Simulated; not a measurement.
## The vacancy V_Y in YF3 (Pnma) at charge −1

One charge state (−1) of a vacancy in YF3 (Pnma), run in a cell of 64 host atoms with 1 Y taken out.

Calculated with an electronic-structure code; plane-wave PAW DFT, PBEsol and r2SCAN; relaxation and single points of a defect supercell at fixed charge in a uniform background.

## Step 1: The structure

The cell holds 63 atoms: 15 Y and 48 F. Its edges and angles: a = 9.320 Å, b = 9.320 Å, c = 8.738 Å, α = 90.0°, β = 90.0°, γ = 85.6°. It derives from YF3 (space group Pnma). Nearest the centre at fractional (0.560, 0.690, 0.719): F53 at 2.28 Å, F41 at 2.28 Å, F57 at 2.28 Å, F44 at 2.28 Å, F61 at 2.28 Å, F48 at 2.29 Å, F46 at 2.30 Å, F63 at 2.30 Å. The cell carries charge −1.

As a file:

```xyz
63
Lattice="6.3310 6.8394 0.0000 -6.3310 6.8394 0.0000 0.0000 0.0000 8.7381" Properties=species:S:1:pos:R:3 pbc="T T T"
Y    -2.3368    5.1295    4.1010
Y     3.9943    5.1295    4.1010
Y    -0.8287    1.7098    1.9165
Y    -0.8287    8.5492    1.9165
Y     0.8287    5.1295    2.4525
Y     0.8287   11.9689    2.4525
Y    -3.9943    8.5492    0.2680
Y     2.3368    8.5492    0.2680
F     1.0450    2.9878    1.6515
F     1.0450    9.8272    1.6515
F     2.1205    3.8515    3.8360
F     2.1205   10.6909    3.8360
F    -2.1205    7.2712    0.5330
F     4.2105    7.2712    0.5330
F    -1.0450    6.4075    2.7175
F     5.2860    6.4075    2.7175
F    -3.0192    8.5492    2.5753
F     3.3118    8.5492    2.5753
F    -0.1463    5.1295    0.3908
F    -0.1463   11.9689    0.3908
F     0.1463    1.7098    3.9782
F     0.1463    8.5492    3.9782
F    -3.3118    5.1295    1.7937
F     3.0192    5.1295    1.7937
F    -5.2860    7.2712    1.6515
F     1.0450    7.2712    1.6515
F    -4.2105    6.4075    3.8360
F     2.1205    6.4075    3.8360
F    -2.1205    2.9878    0.5330
F    -2.1205    9.8272    0.5330
F    -1.0450    3.8515    2.7175
F    -1.0450   10.6909    2.7175
Y    -2.3368    5.1295    8.4700
Y     3.9943    5.1295    8.4700
Y    -0.8287    1.7098    6.2855
Y     0.8287    5.1295    6.8216
Y     0.8287   11.9689    6.8216
Y    -3.9943    8.5492    4.6370
Y     2.3368    8.5492    4.6370
F     1.0450    2.9878    6.0206
F     1.0450    9.8272    6.0206
F     2.1205    3.8515    8.2051
F     2.1205   10.6909    8.2051
F    -2.1205    7.2712    4.9020
F     4.2105    7.2712    4.9020
F    -1.0450    6.4075    7.0865
F     5.2860    6.4075    7.0865
F    -3.0192    8.5492    6.9444
F     3.3118    8.5492    6.9444
F    -0.1463    5.1295    4.7598
F    -0.1463   11.9689    4.7598
F     0.1463    1.7098    8.3472
F     0.1463    8.5492    8.3472
F    -3.3118    5.1295    6.1627
F     3.0192    5.1295    6.1627
F    -5.2860    7.2712    6.0206
F     1.0450    7.2712    6.0206
F    -4.2105    6.4075    8.2051
F     2.1205    6.4075    8.2051
F    -2.1205    2.9878    4.9020
F    -2.1205    9.8272    4.9020
F    -1.0450    3.8515    7.0865
F    -1.0450   10.6909    7.0865
```

Known beforehand: the electronic dielectric constant, (2.82, 2.74, 2.68), and the static one, (10.04, 9.91, 15.72), from a response run on this crystal (DFPT, PBEsol) at that run's own cell.

The cell's shortest repeat is 8.7 Å.

Spin is on, and the cell's moment is fixed at 2 μB.

## Step 2: Relaxing the atoms, PBEsol

Each atom starts 0.05 Å or so off its site in a random direction: a symmetric start keeps its symmetry, and would miss off-centre moves and Jahn–Teller distortions. Forces are taken at one point at (¼, ¼, ¼). The cell holds 1 electron more than the neutral one, with a uniform background that keeps it neutral on the whole. The moment is locked at 2 μB to get this spin state; other moments, where tried, are runs of their own.

Contents of qm1_M2.relax/input.yaml:

```yaml
crystal:
  lattice:
    - [6.33103595, 6.83936158, 0.0]
    - [-6.33103595, 6.83936158, 0.0]
    - [0.0, 0.0, 4.36903083]
  atoms:
    - { symbol: "Y", position: [0.19045052, 0.55954948, 0.93865484] }
    - { symbol: "Y", position: [0.69045052, 0.05954948, 0.93865484] }
    - { symbol: "Y", position: [0.05954948, 0.19045052, 0.43865484] }
    - { symbol: "Y", position: [0.55954948, 0.69045052, 0.43865484] }
    - { symbol: "Y", position: [0.44045052, 0.30954948, 0.56134516] }
    - { symbol: "Y", position: [0.94045052, 0.80954948, 0.56134516] }
    - { symbol: "Y", position: [0.30954948, 0.94045052, 0.06134516] }
    - { symbol: "Y", position: [0.80954948, 0.44045052, 0.06134516] }
    - { symbol: F, position: [0.30095837, 0.13589913, 0.3780092] }
    - { symbol: F, position: [0.80095837, 0.63589913, 0.3780092] }
    - { symbol: F, position: [0.44904163, 0.11410087, 0.8780092] }
    - { symbol: F, position: [0.94904163, 0.61410087, 0.8780092] }
    - { symbol: F, position: [0.36410087, 0.69904163, 0.1219908] }
    - { symbol: F, position: [0.86410087, 0.19904163, 0.1219908] }
    - { symbol: F, position: [0.38589913, 0.55095837, 0.6219908] }
    - { symbol: F, position: [0.88589913, 0.05095837, 0.6219908] }
    - { symbol: F, position: [0.38655222, 0.86344778, 0.58945129] }
    - { symbol: F, position: [0.88655222, 0.36344778, 0.58945129] }
    - { symbol: F, position: [0.36344778, 0.38655222, 0.08945129] }
    - { symbol: F, position: [0.86344778, 0.88655222, 0.08945129] }
    - { symbol: F, position: [0.13655222, 0.11344778, 0.91054871] }
    - { symbol: F, position: [0.63655222, 0.61344778, 0.91054871] }
    - { symbol: F, position: [0.11344778, 0.63655222, 0.41054871] }
    - { symbol: F, position: [0.61344778, 0.13655222, 0.41054871] }
    - { symbol: F, position: [0.11410087, 0.94904163, 0.3780092] }
    - { symbol: F, position: [0.61410087, 0.44904163, 0.3780092] }
    - { symbol: F, position: [0.13589913, 0.80095837, 0.8780092] }
    - { symbol: F, position: [0.63589913, 0.30095837, 0.8780092] }
    - { symbol: F, position: [0.05095837, 0.38589913, 0.1219908] }
    - { symbol: F, position: [0.55095837, 0.88589913, 0.1219908] }
    - { symbol: F, position: [0.19904163, 0.36410087, 0.6219908] }
    - { symbol: F, position: [0.69904163, 0.86410087, 0.6219908] }
  supercell: [1, 1, 2]
  defects: [{ vacancy: 35 }]
total_charge: -1
basis:
  ecutwfc: 420
  xc_grid: 2
hamiltonian:
  xc: pbesol
kpoints:
  mp_grid: { grid: [1, 1, 1], shift: [0.25, 0.25, 0.25] }
magnetization:
  spin_polarized: true
  initial_magnetization: 2
  spin_locking: { lock_magnetization: hard }
scf:
  occupations: { method: fixed }
  max_iter: 100
output:
  forces: true
  charged_corrections: { epsilon: [2.82, 2.74, 2.68], static_epsilon: [10.04, 9.91, 15.72] }
relax:
  f_tol: 0.02
  max_steps: 80
  random_displacement: { amplitude: 0.05, seed: 771 }
checkpoint:
  write: "../qm1_M2.relax.run"
  compress: false
  write_wavefunctions: true
  write_every: 100000
```

Command:

```bash
$ dft run input.yaml --threads 8 --pin off --max-ram 14131MiB --backend cpu --events-out ev --progress --plain --runs-dir out
```

Numbers of over 12 decimals in the logs are rounded to 6 here.

The log of the run:

```text
[... repeated set-up lines and file paths are left out, and long positions are rounded to six places ...]
Engine: dft, aarch64-unknown-linux-gnu
Pseudopotentials: kind: paw
Pseudopotential: Y, paw, valence charge 11, recommended cutoff 420 eV (normal), Y.paw
Pseudopotential: F, paw, valence charge 7, recommended cutoff 420 eV (normal), F.paw
Functional definition: PBEsol
  exchange = pbesol_x
  correlation = pbesol_c
Crystal: 63 atoms, lattice volume = 756.720 Å³
Basis set: ecut = 420 eV, 14795 PW (Γ), exchange–correlation on 128×128×120 points (8 copies of the dense FFT grid, shifted against one another)
Bands: 315, of which v1, the nominal top of the filled ones, is band 251 counted from 1 (250 counted from 0)
Symmetry: 1 space group operations
k-points: 1
Non-local potential: Y, projectors of the file, l = 0: 3, l = 1: 2, l = 2: 2, l = 3: 1
Non-local potential: F, projectors of the file, l = 0: 2, l = 1: 2, l = 2: 1
PAW form: soft (Blöchl's): semilocal exchange-correlation on the pseudo side does not see the compensation charge
PAW frozen core: Y, regenerated for the run's functional, and the local potential with it (the file was generated under x = pbe(κ = 0.804, μ = 0.219515), c = pbe(β = 0.066725))
PAW frozen core: F, regenerated for the run's functional, and the local potential with it (the file was generated under x = pbe(κ = 0.804, μ = 0.219515), c = pbe(β = 0.066725))
PAW one-centre angular grid: Y, 590 points (default); XC on 64 Gauss nodes
PAW one-centre angular grid: F, 110 points (default); XC on 64 Gauss nodes
Initial density: superposition of atomic densities (chi_scale 0.1, normalization cell, long waves kept (reshape's long-wave potential 0.61 eV rms))
Starting moments: Σ|m| = 2 μB on 63 of 63 sites
Initial wavefunctions: pseudopotential atomic-orbital guess
Functional: x = pbesol(κ = 0.804, μ = 0.123457), c = pbesol(β = 0.046)
SCF iter   1: F=—  HF=-95481.777219 eV  |F-HF|=—  |Δ(HF+E_count)|=         —  Δρ=6.73e-2 (↑5.65e-2 ↓6.73e-2)  dr2=1.19e2  dr2_m=1.56e0  M=2.000 μB ∫|m|=2.148 μB  β_m=0.30  ethr=3.10e-3  ⟨swp⟩=5.0  Hψ=1848  notcnv=0  defer=116
preconditioner: auto → Resta (q_TF=auto, 2.548 Å⁻¹)  ε∞=4.5  [insulator: Δε(μ)=0.073 eV  Ē_g=15.738 eV  n_scr=218 (ndim 8)  ℏωp=29.3 eV  f_vac=0.008  ε∞_Penn≈4.5]
spin=Collinear: Resta preconditioning applied to the charge; magnetization (m = ρ↑ − ρ↓) channel mixes plain (no charge-response kernel on spin).
SCF iter   2: F=—  HF=-95460.571379 eV  |F-HF|=—  |Δ(HF+E_count)|=    2.12e1  Δρ=4.11e-2 (↑2.24e-2 ↓4.11e-2)  dr2=3.43e1  dr2_m=1.93e0  M=2.000 μB ∫|m|=2.199 μB  β_m=0.35  ethr=3.10e-3  ⟨swp⟩=3.0  Hψ=1033  notcnv=0  defer=123
SCF iter   3: F=—  HF=-95457.121940 eV  |F-HF|=—  |Δ(HF+E_count)|=    3.45e0  Δρ=3.53e-2 (↑1.51e-2 ↓3.53e-2)  dr2=1.90e1  dr2_m=1.48e0  M=2.000 μB ∫|m|=2.207 μB  β_m=0.35  ethr=3.10e-3  ⟨swp⟩=2.5  Hψ=975  notcnv=0  defer=121
SCF iter   4: F=—  HF=-95454.418166 eV  |F-HF|=—  |Δ(HF+E_count)|=    2.70e0  Δρ=2.82e-2 (↑8.80e-3 ↓2.82e-2)  dr2=9.23e0  dr2_m=1.17e0  M=2.000 μB ∫|m|=2.195 μB  β_m=0.46  ethr=3.10e-3  ⟨swp⟩=2.0  Hψ=562  notcnv=0  defer=123
SCF iter   5: F=—  HF=-95454.390404 eV  |F-HF|=—  |Δ(HF+E_count)|=   2.78e-2  Δρ=5.19e-2 (↑7.95e-3 ↓5.19e-2)  dr2=3.06e1  dr2_m=4.04e0  M=2.000 μB ∫|m|=2.292 μB  β_m=0.29  ethr=1.84e-3  ⟨swp⟩=2.5  Hψ=969  notcnv=0  defer=121  recentre
SCF iter   6: F=—  HF=-95454.090516 eV  |F-HF|=—  |Δ(HF+E_count)|=   3.00e-1  Δρ=2.89e-2 (↑6.09e-3 ↓2.89e-2)  dr2=8.52e0  dr2_m=1.14e0  M=2.000 μB ∫|m|=2.224 μB  β_m=0.27  ethr=1.84e-3  ⟨swp⟩=2.5  Hψ=716  notcnv=0  defer=123
SCF iter   7: F=—  HF=-95453.659508 eV  |F-HF|=—  |Δ(HF+E_count)|=   4.31e-1  Δρ=3.94e-2 (↑4.43e-3 ↓3.94e-2)  dr2=1.66e1  dr2_m=2.35e0  M=2.000 μB ∫|m|=2.257 μB  β_m=0.24  ethr=1.70e-3  ⟨swp⟩=2.0  Hψ=679  notcnv=0  defer=122
SCF iter   8: F=—  HF=-95453.294772 eV  |F-HF|=—  |Δ(HF+E_count)|=   3.65e-1  Δρ=2.48e-2 (↑3.50e-3 ↓2.48e-2)  dr2=5.37e0  dr2_m=9.86e-1  M=2.000 μB ∫|m|=2.221 μB  β_m=0.35  ethr=1.70e-3  ⟨swp⟩=1.5  Hψ=513  notcnv=0  defer=120
SCF iter   9: F=—  HF=-95453.311037 eV  |F-HF|=—  |Δ(HF+E_count)|=   1.63e-2  Δρ=2.74e-2 (↑2.75e-3 ↓2.74e-2)  dr2=7.04e0  dr2_m=1.24e0  M=2.000 μB ∫|m|=2.248 μB  β_m=0.34  ethr=1.07e-3  ⟨swp⟩=2.0  Hψ=706  notcnv=0  defer=123
SCF iter  10: F=—  HF=-95453.128096 eV  |F-HF|=—  |Δ(HF+E_count)|=   1.83e-1  Δρ=2.01e-2 (↑2.39e-3 ↓2.01e-2)  dr2=3.40e0  dr2_m=6.55e-1  M=2.000 μB ∫|m|=2.216 μB  β_m=0.29  ethr=1.07e-3  ⟨swp⟩=1.5  Hψ=513  notcnv=0  defer=119
SCF iter  11: F=—  HF=-95452.997788 eV  |F-HF|=—  |Δ(HF+E_count)|=   1.30e-1  Δρ=1.64e-2 (↑1.65e-3 ↓1.64e-2)  dr2=2.34e0  dr2_m=4.69e-1  M=2.000 μB ∫|m|=2.190 μB  β_m=0.26  ethr=6.78e-4  ⟨swp⟩=1.5  Hψ=592  notcnv=0  defer=121
SCF iter  12: F=—  HF=-95452.991247 eV  |F-HF|=—  |Δ(HF+E_count)|=   6.54e-3  Δρ=1.92e-2 (↑1.35e-3 ↓1.92e-2)  dr2=2.81e0  dr2_m=6.31e-1  M=2.000 μB ∫|m|=2.193 μB  β_m=0.13  ethr=4.66e-4  ⟨swp⟩=1.5  Hψ=595  notcnv=0  defer=121
SCF iter  13: F=—  HF=-95452.940964 eV  |F-HF|=—  |Δ(HF+E_count)|=   5.03e-2  Δρ=1.06e-2 (↑1.21e-3 ↓1.06e-2)  dr2=8.22e-1  dr2_m=1.96e-1  M=2.000 μB ∫|m|=2.175 μB  β_m=0.13  ethr=4.66e-4  ⟨swp⟩=1.5  Hψ=513  notcnv=0  defer=119
SCF iter  14: F=—  HF=-95452.932141 eV  |F-HF|=—  |Δ(HF+E_count)|=   8.82e-3  Δρ=1.55e-2 (↑1.05e-3 ↓1.55e-2)  dr2=1.95e0  dr2_m=4.10e-1  M=2.000 μB ∫|m|=2.198 μB  β_m=0.47  ethr=1.64e-4  ⟨swp⟩=1.5  Hψ=512  notcnv=0  defer=120  recentre
SCF iter  15: F=—  HF=-95453.002339 eV  |F-HF|=—  |Δ(HF+E_count)|=   7.02e-2  Δρ=1.78e-2 (↑9.39e-4 ↓1.78e-2)  dr2=2.53e0  dr2_m=5.24e-1  M=2.000 μB ∫|m|=2.193 μB  β_m=0.12  ethr=1.64e-4  ⟨swp⟩=2.0  Hψ=535  notcnv=0  defer=120
SCF iter  16: F=—  HF=-95452.956626 eV  |F-HF|=—  |Δ(HF+E_count)|=   4.57e-2  Δρ=1.14e-2 (↑7.76e-4 ↓1.14e-2)  dr2=8.98e-1  dr2_m=2.18e-1  M=2.000 μB ∫|m|=2.179 μB  β_m=0.23  ethr=1.64e-4  ⟨swp⟩=1.5  Hψ=592  notcnv=0  defer=121
SCF iter  17: F=—  HF=-95452.936313 eV  |F-HF|=—  |Δ(HF+E_count)|=   2.03e-2  Δρ=9.38e-3 (↑5.56e-4 ↓9.38e-3)  dr2=6.02e-1  dr2_m=1.50e-1  M=2.000 μB ∫|m|=2.177 μB  β_m=0.37  ethr=1.64e-4  ⟨swp⟩=1.5  Hψ=594  notcnv=0  defer=121
SCF iter  18: F=—  HF=-95452.933760 eV  |F-HF|=—  |Δ(HF+E_count)|=   2.55e-3  Δρ=9.94e-3 (↑5.78e-4 ↓9.94e-3)  dr2=7.76e-1  dr2_m=1.65e-1  M=2.000 μB ∫|m|=2.177 μB  β_m=0.28  ethr=1.20e-4  ⟨swp⟩=2.0  Hψ=514  notcnv=0  defer=120
SCF iter  19: F=—  HF=-95452.925722 eV  |F-HF|=—  |Δ(HF+E_count)|=   8.04e-3  Δρ=8.99e-3 (↑5.74e-4 ↓8.99e-3)  dr2=6.47e-1  dr2_m=1.38e-1  M=2.000 μB ∫|m|=2.178 μB  β_m=0.20  ethr=1.20e-4  ⟨swp⟩=1.5  Hψ=513  notcnv=0  defer=120
[...]
SCF iter  22: F=—  HF=-95454.267921 eV  |F-HF|=—  |Δ(HF+E_count)|=   2.28e-8  Δρ=8.64e-6 (↑2.29e-6 ↓8.64e-6)  dr2=6.69e-7  dr2_m=1.26e-7  M=2.000 μB ∫|m|=2.166 μB  β_m=0.15  ethr=3.77e-10  ⟨swp⟩=1.0  Hψ=518  notcnv=0  defer=112
iter 23 did not close the SCF: its close was put off for a magnetic moment that had not settled (scf_convergence_deferred on its scf_iter line)
SCF iter  23: F=-95454.267921 eV  HF=-95454.267921 eV  |F-HF|=1.43e-9  |Δ(HF+E_count)|=   1.19e-9  Δρ=3.32e-6 (↑1.55e-6 ↓3.32e-6)  dr2=9.18e-8  dr2_m=1.76e-8  M=2.000 μB ∫|m|=2.166 μB  β_m=0.26  ethr=1.99e-11  ⟨swp⟩=2.0  Hψ=1413  notcnv=0
iter 24 did not close the SCF: its close was put off for a magnetic moment that had not settled (scf_convergence_deferred on its scf_iter line)
SCF iter  24: F=-95454.267921 eV  HF=-95454.267921 eV  |F-HF|=2.57e-8  |Δ(HF+E_count)|=   1.85e-8  Δρ=3.19e-6 (↑1.15e-6 ↓3.19e-6)  dr2=7.93e-8  dr2_m=1.70e-8  M=2.000 μB ∫|m|=2.166 μB  β_m=0.40  ethr=1.83e-11  ⟨swp⟩=2.0  Hψ=1381  notcnv=0
SCF iter  25: F=—  HF=-95454.267921 eV  |F-HF|=—  |Δ(HF+E_count)|=   3.43e-8  Δρ=1.05e-5 (↑7.33e-7 ↓1.05e-5)  dr2=1.02e-6  dr2_m=1.81e-7  M=2.000 μB ∫|m|=2.166 μB  β_m=0.25  ethr=1.58e-11  ⟨swp⟩=2.0  Hψ=689  notcnv=0  defer=112  recentre
iter 26 did not close the SCF: its close was put off for a magnetic moment that had not settled (scf_convergence_deferred on its scf_iter line)
SCF iter  26: F=-95454.267921 eV  HF=-95454.267921 eV  |F-HF|=4.68e-8  |Δ(HF+E_count)|=   1.51e-8  Δρ=2.82e-6 (↑4.78e-7 ↓2.82e-6)  dr2=6.08e-8  dr2_m=1.34e-8  M=2.000 μB ∫|m|=2.166 μB  β_m=0.20  ethr=1.58e-11  ⟨swp⟩=1.5  Hψ=1424  notcnv=0
iter 27 did not close the SCF: its close was put off for a magnetic moment that had not settled (scf_convergence_deferred on its scf_iter line)
SCF iter  27: F=-95454.267921 eV  HF=-95454.267921 eV  |F-HF|=7.86e-9  |Δ(HF+E_count)|=  1.16e-10  Δρ=1.17e-6 (↑2.47e-7 ↓1.17e-6)  dr2=1.19e-8  dr2_m=2.26e-9  M=2.000 μB ∫|m|=2.166 μB  β_m=0.19  ethr=1.21e-11  ⟨swp⟩=1.0  Hψ=1156  notcnv=0
iter 28 did not close the SCF: its close was put off for a magnetic moment that had not settled (scf_convergence_deferred on its scf_iter line)
SCF iter  28: F=-95454.267921 eV  HF=-95454.267921 eV  |F-HF|=6.45e-9  |Δ(HF+E_count)|=  1.46e-10  Δρ=1.07e-6 (↑1.90e-7 ↓1.07e-6)  dr2=9.74e-9  dr2_m=1.90e-9  M=2.000 μB ∫|m|=2.166 μB  β_m=0.15  ethr=2.38e-12  ⟨swp⟩=1.0  Hψ=1156  notcnv=0
SCF iter  29: F=-95454.267921 eV  HF=-95454.267921 eV  |F-HF|=3.41e-9  |Δ(HF+E_count)|=  1.60e-10  Δρ=7.98e-7 (↑1.37e-7 ↓7.98e-7)  dr2=5.75e-9  dr2_m=1.05e-9  M=2.000 μB ∫|m|=2.166 μB  ethr=1.94e-12  ⟨swp⟩=1.0  Hψ=1156  notcnv=0
SCF 8 converged in 29 iterations: F = -95454.267921 eV  dr2 = 5.75e-9
relax step   8: F+E_penalty+E_count = -95454.26792146 eV  Δ(F+E_penalty+E_count) = -1.503e-3 eV  max|allowed force component| = 1.206e-2 eV/Å  Δτ_max = 0.0285 Å  (29 SCF iters, accepted)
NSCF: frozen V_eff on 1 k-points
the band table was solved once a step of the walk had ended and its energy, with any forces and stress, was formed, with the checks that follow a solve (2620 applications of the Hamiltonian). They found nothing against the state; [...]
SCF converged after 29 iterations
Stability checked in part: among states of this total moment the steps that led to this state did not find it unstable. No probe was made; neither looks for a lower state of another moment (fixed_total_moment; see scf.lower_state_search)
Magnetization: 2.0000 μB (252.0000 up, 250.0000 down)
Absolute magnetization: 2.1666 μB (∫|ρ↑−ρ↓|, with the PAW one-centre terms)
Spin contamination: 0.0022 ħ² per cell (⟨S²⟩ above its minimum at these occupations)
Per-site moments (μB) at R_I (Å): [(-0.0015232, 0.918782), (-0.0014627, 0.915958), (-0.000120899, 0.934780), [... 60 left out ...]
Free energy (F): -95454.267921 eV
Harris-Foulkes:  -95454.267921 eV  (|F-HF|=3.41e-9)
Internal energy: -95454.267921 eV  (E = F + TS)
E sigma→0 (E₀):  -95454.267921 eV
Fermi energy:    5.046956 (↑ 4.885748, ↓ 5.046956) eV
--- Per-component energies (eV) ---
  E_band       = -2726.744059
  E_kinetic    = 14502.247503
  E_local      = -33696.338801  (includes V_loc(G=0)·N_el)
  E_nonlocal   = 4310.349468
  E_hartree    = 12010.644870
  E_xc         = -6383.115035
  E_vxc        = -7884.441045  (∫ρ·V_xc dr)
  E_paw        = -50898.906233  (= ΣΔE_a)
  E_vpaw       = -3979.950052  (= ΣTr[D̂ρ^β])
  E_aug_tail   = 0.098070  (compensation charges beyond the density's cutoff)
  E_ewald      = -35303.516601
  E_core_change = 4.268838  (= ΣΔE_core)
  E_smearing   = -0.000000  (= −TS)
  E_closure    = 0.000000  (closes the sum)
  E_deformation_potential = -16.242552  (in the stress; not in F)
  Σ components = -95454.267921   (vs F -95454.267921, Δ=0.00e0)
--- Forces (eV/Å), atoms counted from 1 ---
  atom   1  Y      0.00892997    -0.00731446     0.00354658
  atom   2  Y      0.00315725     0.00252821     0.00351135
  [... 10 atoms left out ...]
  atom  13  F     -0.00240844    -0.00297713    -0.00124089
  [... 8 atoms left out ...]
  atom  22  F      0.00118564     0.00158409     0.00565814
  [... 18 atoms left out ...]
  atom  41  F     -0.00294644     0.00258178     0.00358721
  [... 2 atoms left out ...]
  atom  44  F      0.00158780     0.00327497    -0.00134163
  [... 1 atom left out ...]
  atom  46  F     -0.00413766     0.00909934    -0.00311992
  [... 1 atom left out ...]
  atom  48  F     -0.00030739    -0.00021495     0.00055240
  [... 4 atoms left out ...]
  atom  53  F     -0.00362779     0.00918617    -0.01110934
  [... 3 atoms left out ...]
  atom  57  F     -0.00368125    -0.00640576    -0.00208101
  [... 3 atoms left out ...]
  atom  61  F     -0.00046433    -0.00147750    -0.00089906
  [... 1 atom left out ...]
  atom  63  F     -0.00194360    -0.01134610    -0.00533687
  max |Σ_I F_I| component: 3.00e-5 eV/Å
--- Charged-cell corrections in eV (Makov–Payne, q = -1.000 e, ε = [10.040, 9.910, 15.720]) ---
  F (periodic)     = -95454.267921  (uncorrected; the corrections below are reported, never added to it)
  E_corr1          = +0.187644  (monopole, q²α_M/2ε̄L, of the cell on which ε is isotropic)
  F Makov-Payne    = -95454.080277  (F + E_corr1; no measured alignment; for a localised charge, not one spread in a band: unchecked)
  no potential alignment in this run, which stands beside a crystal: run the host's input off dft write-host-input, and read the two finished runs by dft place-levels (neither reads a slab, a wire or a sheet, whose cell leaves a vacuum)
--- Band table (eV) ---
  k-point 0 ↑: bands = ["-33.7153", "-33.7006", "-33.6871", "-33.6109", [... 307 left out ...] "15.0452", "15.0570", "15.0904", "15.0988"]
  k-point 0 ↓: bands = ["-33.7156", "-33.7011", "-33.6876", "-33.6126", [... 307 left out ...] "15.0524", "15.0658", "15.0974", "15.1065"]
--- Relaxed structure (8 steps of the walk, 6 accepted, 0 SCFs on fresh bases) ---
  F+E_penalty+E_count = -95454.26792146 eV   max|allowed force component| = 1.206e-2 eV/Å
  atoms:
    - { symbol: Y, position: [0.190983, 0.560241, 0.469937] }
    - { symbol: Y, position: [0.689477, 0.059669, 0.469800] }
    [... 10 atoms left out ...]
    - { symbol: F, position: [0.359012, 0.703207, 0.063020] }
    [... 8 atoms left out ...]
    - { symbol: F, position: [0.649506, 0.600254, 0.428546] }
    [... 18 atoms left out ...]
    - { symbol: F, position: [0.820925, 0.629510, 0.687684] }
    [... 2 atoms left out ...]
    - { symbol: F, position: [0.358321, 0.692567, 0.566468] }
    [... 1 atom left out ...]
    - { symbol: F, position: [0.379377, 0.548015, 0.811929] }
    [... 1 atom left out ...]
    - { symbol: F, position: [0.363806, 0.885730, 0.789878] }
    [... 4 atoms left out ...]
    - { symbol: F, position: [0.638301, 0.608816, 0.977135] }
    [... 3 atoms left out ...]
    - { symbol: F, position: [0.620411, 0.428018, 0.684902] }
    [... 3 atoms left out ...]
    - { symbol: F, position: [0.556769, 0.893380, 0.565798] }
    [... 1 atom left out ...]
    - { symbol: F, position: [0.701261, 0.867936, 0.816475] }
```

It took 4.3 min on 8 threads of Arm Neoverse V1, shared host; peak memory 2.8 GiB; 32 min of CPU time.

[end of part 1 of 3]

[Logs are printed without paths, hosts, clocks, repeated set-up lines and the standing remarks that a program may print on its own settings, such as how far it seeks lower states.]

[Hosts, paths, dates, database ids (printed as entryN), source tags and the programs' standing remarks are cut or masked in the printed files.]

[A defect's name tells the site on which it was built; relaxed atoms can leave that site.]

[For some hosts the program warned that the k-mesh of the response run may be too coarse for force constants and the static dielectric constant; such warnings are not shown here.]
